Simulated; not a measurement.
# Angle-resolved view of monolayer T-CdCl2

Aim: the bands that angle-resolved photoemission would see on monolayer T-CdCl2, and the vacuum level.

Main program and level: unnamed code; DFT, PBEsol, plane-wave PAW, default files, scalar-relativistic, in the first sound run; inputs show where later runs differ.

### Step 1. The structure

The cell holds 3 atoms: 2 Cl and 1 Cd. Its edges and angles: a = 3.850 Å, b = 3.850 Å, c = 17.910 Å, α = 90.0°, β = 90.0°, γ = 120.0°. It derives from CdCl2. How the cell was made: sheets cut from a layered crystal; 1 sheet. Regions: L1, 1 atom (1 Cl); L2, 1 atom (1 Cd); L3, 1 atom (1 Cl). Vacuum lies along c.

Structure file:

```cif
data_structure
_symmetry_space_group_name_H-M 'P 1'
_symmetry_Int_Tables_number 1
_cell_length_a 3.8500
_cell_length_b 3.8500
_cell_length_c 17.9100
_cell_angle_alpha 90.000
_cell_angle_beta 90.000
_cell_angle_gamma 120.000
_cell_volume 229.90
loop_
_atom_site_label
_atom_site_type_symbol
_atom_site_fract_x
_atom_site_fract_y
_atom_site_fract_z
_atom_site_occupancy
Cl1 Cl 0.33333 0.66667 0.58124 1
Cd2 Cd 0.66667 0.33333 0.50000 1
Cl3 Cl 0.00000 0.00000 0.41876 1
```

### Step 2. Relaxation

The cut or typed positions aren't at rest, and spectra shift with geometry, so the relaxation comes first. A dispersion term is on.

input.yaml

```yaml
crystal:
  lattice:
    - [3.85, 0.0, 0.0]
    - [-1.925, 3.334197805, 0.0]
    - [0.0, 0.0, 17.91]
  atoms:
    - { symbol: Cl, position: [0.333333333, 0.666666667, 0.581239531] }
    - { symbol: Cd, position: [0.666666667, 0.333333333, 0.5] }
    - { symbol: Cl, position: [0.0, 0.0, 0.418760469] }
kpoints:
  mp_grid: { grid: [6, 6, 1] }
scf:
  occupations: { method: fermi_dirac, width: 0.02 }
  n_extra_bands: 8
hamiltonian:
  xc: pbesol
  pseudopotentials: { kind: paw }
  dispersion: d3bj
output:
  forces: true
  write_potential: true
  volumetric_format: []
relax:
  f_tol: 0.03
  max_steps: 45
  cell: { fix: [c, alpha, beta] }
```

Started as:

```console
$ dft run input.yaml --threads 2 --pin off --max-ram 4096MiB --backend cpu --events-out ev --progress --plain --runs-dir out
```

Numbers of over 12 decimals in the logs are rounded to 6 here.

Log:

```text
scf.n_extra_bands = 8 over 17 filled bands (N_el = 34.0): the run solves 25 bands
Engine: dft, x86_64-unknown-linux-gnu
Pseudopotentials: kind: paw
Pseudopotential: Cl, paw, valence charge 7, recommended cutoff 420 eV (normal), Cl.paw
Pseudopotential: Cd, paw, valence charge 20, recommended cutoff 420 eV (normal), Cd.paw
Functional definition: PBEsol
  exchange = pbesol_x
  correlation = pbesol_c
Crystal: 3 atoms, lattice volume = 229.905 Å³
Basis set: ecut = 420 eV, 4511 PW (Γ), exchange–correlation on 54×54×240 points (8 copies of the dense FFT grid, shifted against one another)
Bands: 25, of which v1, the nominal top of the filled ones, is band 17 counted from 1 (16 counted from 0)
Symmetry: 12 space group operations
Space group: P-3m1 (ITA 164), of the structure as read, at distance tolerance 6.1e-5 Å
k-points: 7 of 36
Non-local potential: Cl, projectors of the file, l = 0: 2, l = 1: 2, l = 2: 2
Non-local potential: Cd, projectors of the file, l = 0: 3, l = 1: 2, l = 2: 2, l = 3: 1
PAW form: soft (Blöchl's): semilocal exchange-correlation on the pseudo side does not see the compensation charge
PAW frozen core: Cl, regenerated for the run's functional, and the local potential with it (the file was generated under x = pbe(κ = 0.804, μ = 0.219515), c = pbe(β = 0.066725))
PAW frozen core: Cd, regenerated for the run's functional, and the local potential with it (the file was generated under x = pbe(κ = 0.804, μ = 0.219515), c = pbe(β = 0.066725))
PAW one-centre angular grid: Cl, 110 points (default); XC on 64 Gauss nodes
PAW one-centre angular grid: Cd, 590 points (default); XC on 64 Gauss nodes
Initial density: superposition of atomic densities (neutral atoms: chi_scale 0, normalization atom), corrected by the library's trained network
Initial wavefunctions: pseudopotential atomic-orbital guess
Functional: x = pbesol(κ = 0.804, μ = 0.123457), c = pbesol(β = 0.046)
SCF iter   1: F=—  HF=-10309.312769 eV  |F-HF|=—  |Δ(HF+E_count)|=         —  Δρ=2.87e-3  dr2=2.52e-2  ethr=1.77e-3  ⟨swp⟩=9.3  Hψ=1047  notcnv=0
preconditioner: auto → Resta (q_TF=auto, 1.984 Å⁻¹)  ε∞=1.8  [insulator: Δε(μ)=3.803 eV  Ē_g=13.590 eV  σ=0.020 eV  W_gap=1.00  n_scr=28 (ndim 8)  ℏωp=12.5 eV  f_vac=0.670  D(μ)=0.00/eV (n_scr^D=0)  ε∞_Penn≈1.8  vacuum switching on, ρ_ref=1.3e-2 e/Å³]
SCF iter   2: F=—  HF=-10309.303971 eV  |F-HF|=—  |Δ(HF+E_count)|=   8.80e-3  Δρ=8.82e-4  dr2=1.79e-3  ethr=7.42e-5  ⟨swp⟩=2.9  Hψ=357  notcnv=0  defer=20
SCF iter   3: F=—  HF=-10309.303741 eV  |F-HF|=—  |Δ(HF+E_count)|=   2.30e-4  Δρ=2.75e-4  dr2=1.06e-4  ethr=5.25e-6  ⟨swp⟩=2.7  Hψ=253  notcnv=0  defer=20
SCF iter   4: F=—  HF=-10309.303785 eV  |F-HF|=—  |Δ(HF+E_count)|=   4.45e-5  Δρ=1.25e-4  dr2=5.13e-5  ethr=3.11e-7  ⟨swp⟩=2.6  Hψ=278  notcnv=0  defer=20
SCF iter   5: F=—  HF=-10309.303815 eV  |F-HF|=—  |Δ(HF+E_count)|=   3.02e-5  Δρ=2.13e-5  dr2=1.55e-6  ethr=1.51e-7  ⟨swp⟩=2.0  Hψ=248  notcnv=0  defer=20
SCF iter   6: F=—  HF=-10309.303816 eV  |F-HF|=—  |Δ(HF+E_count)|=   6.04e-7  Δρ=7.67e-6  dr2=1.49e-7  ethr=4.57e-9  ⟨swp⟩=2.0  Hψ=246  notcnv=0  defer=20
SCF iter   7: F=-10309.303816 eV  HF=-10309.303816 eV  |F-HF|=6.84e-10  |Δ(HF+E_count)|=   2.82e-8  Δρ=8.99e-7  dr2=2.08e-9  ethr=2.94e-10  ⟨swp⟩=9.1  Hψ=982  notcnv=0
SCF 1 converged in 7 iterations: F = -10309.303816 eV  dr2 = 2.08e-9
  greatest PAW one-centre occupation: 1.000 electrons in one spin orbital (limit 2), on the Cd atom at site 1 (counted from 0), in its partial waves of l = 0
relax step   1: F+E_penalty+E_count = -10309.30381590 eV  Δ(F+E_penalty+E_count) = +0.000e0 eV  max|allowed force component| = 2.766e-1 eV/Å  Δτ_max = 0.0000 Å  P = -0.734 GPa  Ω = 229.905 Å³  fix = [c, alpha, beta]  reactions: c -0.564 GPa  (7 SCF iters, dr2 threshold 1.00e-7 eV, accepted)
Crystal: 3 atoms, lattice volume = 225.169 Å³
Basis set: ecut = 420 eV, 4415 PW (Γ), exchange–correlation on 54×54×240 points (8 copies of the dense FFT grid, shifted against one another)
Initial density: handed on by an earlier stage of this run
Initial wavefunctions: those handed on with the density
iter 1 solved again at ethr=1.89e-5 eV; its pass at ethr=3.10e-3 eV (dr2=6.43e-3 eV) is discarded
SCF iter   1: F=—  HF=-10309.320445 eV  |F-HF|=—  |Δ(HF+E_count)|=         —  Δρ=1.31e-3  dr2=6.35e-3  ethr=1.89e-5  ⟨swp⟩=2.9  Hψ=1029  notcnv=0
preconditioner: auto → Resta (q_TF=auto, 1.991 Å⁻¹)  ε∞=1.8  [insulator: Δε(μ)=4.084 eV  Ē_g=13.818 eV  σ=0.020 eV  W_gap=1.00  n_scr=28 (ndim 8)  ℏωp=12.6 eV  f_vac=0.676  D(μ)=0.00/eV (n_scr^D=0)  ε∞_Penn≈1.8  vacuum switching on, ρ_ref=1.4e-2 e/Å³]
SCF iter   2: F=—  HF=-10309.318654 eV  |F-HF|=—  |Δ(HF+E_count)|=   1.79e-3  Δρ=6.26e-4  dr2=5.18e-4  ethr=1.87e-5  ⟨swp⟩=2.0  Hψ=266  notcnv=0
SCF iter   3: F=—  HF=-10309.318553 eV  |F-HF|=—  |Δ(HF+E_count)|=   1.00e-4  Δρ=1.99e-4  dr2=6.15e-5  ethr=1.52e-6  ⟨swp⟩=2.0  Hψ=288  notcnv=0
SCF iter   4: F=—  HF=-10309.318584 eV  |F-HF|=—  |Δ(HF+E_count)|=   3.11e-5  Δρ=4.00e-5  dr2=2.76e-6  ethr=1.81e-7  ⟨swp⟩=2.6  Hψ=251  notcnv=0
SCF iter   5: F=-10309.318586 eV  HF=-10309.318586 eV  |F-HF|=9.03e-8  |Δ(HF+E_count)|=   1.47e-6  Δρ=1.20e-5  dr2=2.54e-7  ethr=8.82e-10  ⟨swp⟩=10.1  Hψ=1110  notcnv=0
SCF 2 converged in 5 iterations: F = -10309.318586 eV  dr2 = 2.54e-7
relax step   2: F+E_penalty+E_count = -10309.31858595 eV  Δ(F+E_penalty+E_count) = -1.477e-2 eV  max|allowed force component| = 2.313e-1 eV/Å  Δτ_max = 0.0632 Å  P = +0.241 GPa  Ω = 225.169 Å³  energy of the carried Pulay correction = +1.593e-4 eV  fix = [c, alpha, beta]  reactions: c +0.454 GPa  (5 SCF iters, dr2 threshold 3.00e-7 eV, accepted)
Crystal: 3 atoms, lattice volume = 223.730 Å³
Basis set: ecut = 420 eV, 4403 PW (Γ), exchange–correlation on 54×54×240 points (8 copies of the dense FFT grid, shifted against one another)
iter 1 solved again at ethr=7.17e-6 eV; its pass at ethr=3.10e-3 eV (dr2=2.44e-3 eV) is discarded
SCF iter   1: F=—  HF=-10309.329348 eV  |F-HF|=—  |Δ(HF+E_count)|=         —  Δρ=8.91e-4  dr2=2.54e-3  ethr=7.17e-6  ⟨swp⟩=3.4  Hψ=1078  notcnv=0
preconditioner: auto → Resta (q_TF=auto, 1.993 Å⁻¹)  ε∞=1.9  [insulator: Δε(μ)=4.035 eV  Ē_g=13.727 eV  σ=0.020 eV  W_gap=1.00  n_scr=28 (ndim 8)  ℏωp=12.7 eV  f_vac=0.672  D(μ)=0.00/eV (n_scr^D=0)  ε∞_Penn≈1.9  vacuum switching on, ρ_ref=1.4e-2 e/Å³]
SCF iter   2: F=—  HF=-10309.328650 eV  |F-HF|=—  |Δ(HF+E_count)|=   6.98e-4  Δρ=4.37e-4  dr2=2.75e-4  ethr=7.17e-6  ⟨swp⟩=2.0  Hψ=255  notcnv=0
SCF iter   3: F=—  HF=-10309.328581 eV  |F-HF|=—  |Δ(HF+E_count)|=   6.87e-5  Δρ=1.27e-4  dr2=2.95e-5  ethr=8.09e-7  ⟨swp⟩=2.3  Hψ=269  notcnv=0
SCF iter   4: F=—  HF=-10309.328578 eV  |F-HF|=—  |Δ(HF+E_count)|=   3.63e-6  Δρ=3.15e-5  dr2=1.43e-6  ethr=8.67e-8  ⟨swp⟩=3.0  Hψ=266  notcnv=0
SCF iter   5: F=-10309.328578 eV  HF=-10309.328578 eV  |F-HF|=3.68e-9  |Δ(HF+E_count)|=   2.89e-7  Δρ=1.08e-5  dr2=1.76e-7  ethr=8.82e-10  ⟨swp⟩=10.0  Hψ=1111  notcnv=0
SCF 3 converged in 5 iterations: F = -10309.328578 eV  dr2 = 1.76e-7
relax step   3: F+E_penalty+E_count = -10309.32857783 eV  Δ(F+E_penalty+E_count) = -9.992e-3 eV  max|allowed force component| = 1.225e-2 eV/Å  Δτ_max = 0.0412 Å  P = -0.074 GPa  Ω = 223.730 Å³  energy of the carried Pulay correction = +2.084e-4 eV  fix = [c, alpha, beta]  reactions: c +0.021 GPa  (5 SCF iters, dr2 threshold 3.00e-7 eV, accepted)
[...]
relax step   4: F+E_penalty+E_count = -10309.32976398 eV  Δ(F+E_penalty+E_count) = -1.186e-3 eV  max|allowed force component| = 6.154e-3 eV/Å  Δτ_max = 0.0120 Å  P = -0.037 GPa  Ω = 221.749 Å³  energy of the carried Pulay correction = +2.764e-4 eV  fix = [c, alpha, beta]  reactions: c -0.017 GPa  (5 SCF iters, dr2 threshold 3.67e-8 eV, accepted)
Initial wavefunctions: pseudopotential atomic-orbital guess (no wavefunctions were taken with the density)
iter 1 solved again at ethr=1.89e-6 eV; its pass at ethr=3.10e-3 eV (dr2=6.43e-4 eV) is discarded
SCF iter   1: F=—  HF=-10309.329428 eV  |F-HF|=—  |Δ(HF+E_count)|=         —  Δρ=3.05e-5  dr2=3.24e-7  ethr=1.89e-6  ⟨swp⟩=3.3  Hψ=1443  notcnv=0
eigensolver tolerance schedule: the retry pair's looser diagonalisation over-reported the residual by 1984.91 of it (diagonalisation noise at an unbounded share of the residual, at the tolerance the schedule requests for it); recorded, not acted on — ethr = c·dr2/N_el stays at c = 1.0e-1
preconditioner: auto → Resta (q_TF=auto, 1.996 Å⁻¹)  ε∞=1.9  [insulator: Δε(μ)=4.021 eV  Ē_g=13.761 eV  σ=0.020 eV  W_gap=1.00  n_scr=28 (ndim 8)  ℏωp=12.7 eV  f_vac=0.670  D(μ)=0.00/eV (n_scr^D=0)  ε∞_Penn≈1.9  vacuum switching on, ρ_ref=1.4e-2 e/Å³]
SCF iter   2: F=—  HF=-10309.329471 eV  |F-HF|=—  |Δ(HF+E_count)|=   4.22e-5  Δρ=1.42e-5  dr2=8.27e-8  ethr=9.52e-10  ⟨swp⟩=3.3  Hψ=369  notcnv=0
SCF iter   3: F=—  HF=-10309.329471 eV  |F-HF|=—  |Δ(HF+E_count)|=   6.31e-8  Δρ=2.87e-6  dr2=4.72e-9  ethr=2.43e-10  ⟨swp⟩=2.0  Hψ=216  notcnv=0
SCF iter   4: F=—  HF=-10309.329471 eV  |F-HF|=—  |Δ(HF+E_count)|=  8.59e-10  Δρ=4.25e-7  dr2=2.17e-10  ethr=1.39e-11  ⟨swp⟩=2.3  Hψ=289  notcnv=0
SCF iter   5: F=—  HF=-10309.329471 eV  |F-HF|=—  |Δ(HF+E_count)|=  1.75e-10  Δρ=1.23e-7  dr2=3.20e-11  ethr=1.00e-12  ⟨swp⟩=8.1  Hψ=885  notcnv=0
SCF iter   6: F=-10309.329471 eV  HF=-10309.329471 eV  |F-HF|=1.64e-11  |Δ(HF+E_count)|=  2.91e-11  Δρ=2.72e-8  dr2=1.91e-12  ethr=1.00e-12  ⟨swp⟩=6.1  Hψ=675  notcnv=0
SCF 5 converged in 6 iterations: F = -10309.329471 eV  dr2 = 1.91e-12
relax step   5: F+E_penalty+E_count = -10309.32947062 eV  Δ(F+E_penalty+E_count) = +2.934e-4 eV  max|allowed force component| = 6.049e-3 eV/Å  Δτ_max = 0.0000 Å  P = -0.036 GPa  Ω = 221.749 Å³  fix = [c, alpha, beta]  reactions: c -0.016 GPa  stress off target by 4.64e-2 GPa on what of the cell is left free  SCF on the basis re-selected at this cell (its energy is not comparable with the rows above)  (6 SCF iters)
basis re-selected at this cell: Δ(F+E_penalty+E_count) = +2.934e-4 eV, ΔP = +0.000 GPa vs the last step (what re-selecting the basis moved, of the pressure what is left beyond the Pulay correction that the steps carried, after the strain that the cell walked since its last selection, with what the two solves' SCF thresholds leave and, on support functions, any second-order correction that the steps lacked; it is no m [...]
SCF converged after 6 iterations
Free energy (F): -10309.329471 eV
Harris-Foulkes:  -10309.329471 eV  (|F-HF|=1.64e-11)
Internal energy: -10309.329471 eV  (E = F + TS)
E sigma→0 (E₀):  -10309.329471 eV
Fermi energy:    -1.939193 eV
--- Per-component energies (eV) ---
  E_band       = -832.300301
  E_kinetic    = 826.008662
  E_local      = -20032.216866  (includes V_loc(G=0)·N_el)
  E_nonlocal   = 96.578080
  E_hartree    = 9638.184984
  E_xc         = -386.138910
  E_vxc        = -462.082393  (∫ρ·V_xc dr)
  E_paw        = -5299.178156  (= ΣΔE_a)
  E_vpaw       = -536.957874  (= ΣTr[D̂ρ^β])
  E_aug_tail   = 0.000200  (compensation charges beyond the density's cutoff)
  E_ewald      = 4847.333079
  E_disp       = -0.399366  (pairwise vdW)
  E_core_change = 0.498824  (= ΣΔE_core)
  E_smearing   = -0.000000  (= −TS)
  E_closure    = -0.000000  (closes the sum)
  Σ components = -10309.329471   (vs F -10309.329471, Δ=0.00e0)
--- Forces (eV/Å), atoms counted from 1 ---
  atom   1  Cl     0.00000000    -0.00000000    -0.00604859
  atom   2  Cd    -0.00000000    -0.00000000     0.00000000
  atom   3  Cl    -0.00000000     0.00000000     0.00604859
  max |Σ_I F_I| component: 3.70e-17 eV/Å
--- Stress (GPa, compression-positive) ---
       -0.046437      -0.000000      -0.000000
        0.000000      -0.046437      -0.000000
       -0.000000      -0.000000      -0.016326
  P = ⅓ Tr σ = -0.0364 GPa (-0.364 kbar)
--- Band table (eV; the first three rows and the last of 7) ---
  k-point 0: bands = [... 13 lower, -4.5863, -4.5863, -3.9601, -3.9601, 0.0612, 2.1580, 3.6958, 3.7661, ... 4 higher]
  k-point 1: bands = [... 13 lower, -4.7947, -4.6817, -4.4906, -4.0041, 0.7175, 2.9814, 3.8439, 4.0946, ... 4 higher]
  k-point 2: bands = [... 13 lower, -5.2493, -5.2417, -4.3175, -4.0436, 1.0919, 3.0331, 4.8729, 4.9286, ... 4 higher]
  k-point 6: bands = [... 13 lower, -6.1417, -5.8633, -4.3264, -4.3264, 1.4739, 4.4479, 4.4479, 5.8437, ... 4 higher]
--- Relaxed structure (4 steps of the walk, 4 accepted, 1 SCFs on fresh bases) ---
  F+E_penalty+E_count = -10309.32947062 eV   max|allowed force component| = 6.049e-3 eV/Å   (the final SCF, on the basis selected at the relaxed cell)
  cell:  # Å, volume = 221.7486 Å³
    - [3.781093, 0, 0]
    - [-1.890547, 3.274523, 0]
    - [0, 0, 17.91]
  atoms:
    - { symbol: Cl, position: [0.333333, 0.666667, 0.580683] }
    - { symbol: Cd, position: [0.666667, 0.333333, 0.5] }
    - { symbol: Cl, position: [0, 0, 0.419317] }
```

Wall time 4.3 s (2 threads of AMD EPYC 7R43, shared host); peak memory 0.5 GiB.

Relaxation path:

```tsv
step	energy less that of the first step (eV)	largest force component (eV/Å)	pressure (GPa)	volume (Å³)
1	0.0000	0.2766	-0.73	229.90
2	-0.0148	0.2313	0.24	225.17
3	-0.0248	0.0123	-0.07	223.73
4	-0.0259	0.0062	-0.04	221.75
5*	-0.0257	0.0060	-0.04	221.75
```

Relaxation steps marked * repeat the geometry before them on a plane-wave basis chosen anew for their cell, so energy and pressure can jump there.

The run keeps the 12 symmetry operations that it works with, so distortions that break them were not tested.

```tsv
cell as run	before	after	change
a (Å)	3.850	3.781	-1.8 %
b (Å)	3.850	3.781	-1.8 %
```

Final coordinates:

```xyz
3
Lattice="3.7811 0.0000 0.0000 -1.8905 3.2745 0.0000 0.0000 0.0000 17.9100" Properties=species:S:1:pos:R:3
Cl    0.0000    2.1830   10.4000
Cd    1.8905    1.0915    8.9550
Cl    0.0000    0.0000    7.5100
```

This step gave:

```
free energy                                                         : -10309.3295 eV
Fermi energy                                                        : -1.939 eV
symmetry operations                                                 : 12
pressure                                                            : -0.03640 GPa
gap on the k-mesh                                                   : 4.021 eV
ionisation potential, upper face                                    : 7.882 eV
upper vacuum level less the lowest empty level (Kohn–Sham affinity) : 3.861 eV
ionisation potential, lower face                                    : 7.882 eV
```

The relaxation ends with a largest force component of 0.0060 eV/Å.

[end of part 1 of 3]

[Logs are printed without paths, hosts, clocks, repeated set-up lines and the standing remarks that a program may print on its own settings, such as how far it seeks lower states.]

[Hosts, paths, dates, database ids (printed as entryN), source tags and the programs' standing remarks are cut or masked in the printed files.]

[Maps of the electrostatic potential energy from the program leave out the sawtooth potential of an applied field or a dipole correction, so their vacuum need not be flat; work functions include it.]
